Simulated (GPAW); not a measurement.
Consider Li2O (Fm-3m).

```xyz
3
Lattice="0.0000 2.3050 2.3050 2.3050 0.0000 2.3050 2.3050 2.3050 0.0000" Properties=species:S:1:pos:R:3 pbc="T T T"
O     0.0000    0.0000    0.0000
Li    3.4575    3.4575    3.4575
Li    1.1525    1.1525    1.1525
```

Absorber: atom 2, with 4 O at 2.00 Å (tetrahedral, site symmetry -43m). Method: GPAW, LDA, full core hole (charged cell), 18-atom cell with 5.6 Å between holes, 5×5×5 k points, dipole transitions, Gaussian full width 0.9 eV up to 4 eV, rising linearly to 3.5 eV at 25 eV.

Predict the near-edge structure at the Li K edge.

Main maxima up to 24 eV above the zero (height): 1.7 eV (2.05), 5.0 eV (3.60), 12.4 eV (0.85) and 17.0 eV (1.05). A K edge sees empty p states on the absorber. The total-energy difference plus the lowest empty eigenvalue puts the zero at 58.54 eV. One term is added: -3.34 eV, since the hole is spin-paired here and a spin-polarised one costs that much less in the free atom (computed apart). The photon energy is then 55.20 eV. The tabulated edge of the element is 54.7 eV. The functional and the charged cell's background leave an error in such absolute values: in the free atom LDA prices this hole 1.0 eV below PBE (computed apart), and PBE is itself good to a few eV.

The Li K spectrum (energy from the lowest empty level; intensity scaled to a mean of 1 over the first 20 eV):

| E (eV) | intensity |
| --- | --- |
| -2.0 | 0.00 |
| -1.5 | 0.00 |
| -1.0 | 0.00 |
| -0.5 | 0.04 |
| 0.0 | 0.23 |
| 0.5 | 0.67 |
| 1.0 | 1.33 |
| 1.5 | 1.93 |
| 2.0 | 1.89 |
| 2.5 | 1.04 |
| 3.0 | 0.57 |
| 3.5 | 0.43 |
| 4.0 | 0.90 |
| 4.5 | 2.62 |
| 5.0 | 3.60 |
| 5.5 | 2.95 |
| 6.0 | 1.87 |
| 6.5 | 1.27 |
| 7.0 | 1.01 |
| 7.5 | 0.71 |
| 8.0 | 0.51 |
| 8.5 | 0.42 |
| 9.0 | 0.35 |
| 9.5 | 0.31 |
| 10.0 | 0.34 |
| 10.5 | 0.44 |
| 11.0 | 0.58 |
| 11.5 | 0.72 |
| 12.0 | 0.82 |
| 12.5 | 0.85 |
| 13.0 | 0.81 |
| 13.5 | 0.72 |
| 14.0 | 0.65 |
| 14.5 | 0.62 |
| 15.0 | 0.66 |
| 15.5 | 0.77 |
| 16.0 | 0.90 |
| 16.5 | 1.01 |
| 17.0 | 1.05 |
| 17.5 | 1.01 |
| 18.0 | 0.93 |
| 18.5 | 0.82 |
| 19.0 | 0.72 |
| 19.5 | 0.63 |
| 20.0 | 0.54 |
| 20.5 | 0.47 |
| 21.0 | 0.41 |
| 21.5 | 0.35 |
| 22.0 | 0.31 |
| 22.5 | 0.28 |
| 23.0 | 0.26 |
| 23.5 | 0.25 |
| 24.0 | 0.25 |
| 24.5 | 0.25 |
| 25.0 | 0.26 |
| 25.5 | 0.25 |
| 26.0 | 0.24 |
| 26.5 | 0.23 |
| 27.0 | 0.22 |
| 27.5 | 0.21 |
| 28.0 | 0.20 |
| 28.5 | 0.20 |
| 29.0 | 0.21 |
| 29.5 | 0.21 |
| 30.0 | 0.22 |

The holes are only 5.6 Å apart, so the shape is probably not converged with cell size; no larger cell was run here. The mesh is coarse (0.27 Å⁻¹ between points), so small maxima may be mesh ripples. The structure is a published determination, not relaxed.

Measured cost of the runs behind these results (GPAW, LDA, Li2O, cutoff 500 eV), all on 4 MPI ranks of Arm Neoverse V1, shared host:

| run | atoms | k-mesh | spectrum's k-mesh | empty bands | core hole | wall time |
| --- | --- | --- | --- | --- | --- | --- |
| SCF | 3 | 9×9×9 | – | – | – | 3.8 s |
| core-level spectrum | 18 | 4×3×4 | 5×5×5 | 90 | FCH | 93 s |

[Banner, clock and machine lines of the logs are left out without a mark of their own.]

[Logs are printed without paths, hosts, clocks, repeated set-up lines and the standing remarks that a program may print on its own settings, such as how far it seeks lower states.]

[Hosts, paths, dates, database ids (printed as entryN), source tags and the programs' standing remarks are cut or masked in the printed files.]

[Lists of maxima count a maximum above −3 eV only where it reaches 4 % of the highest in the window and stands out from its surroundings by 2 % of it (1.5 % where it reaches 55 %); shoulders and weaker maxima are passed over, and of the rest the first, up to two pre-edge ones and the few strongest are named.]
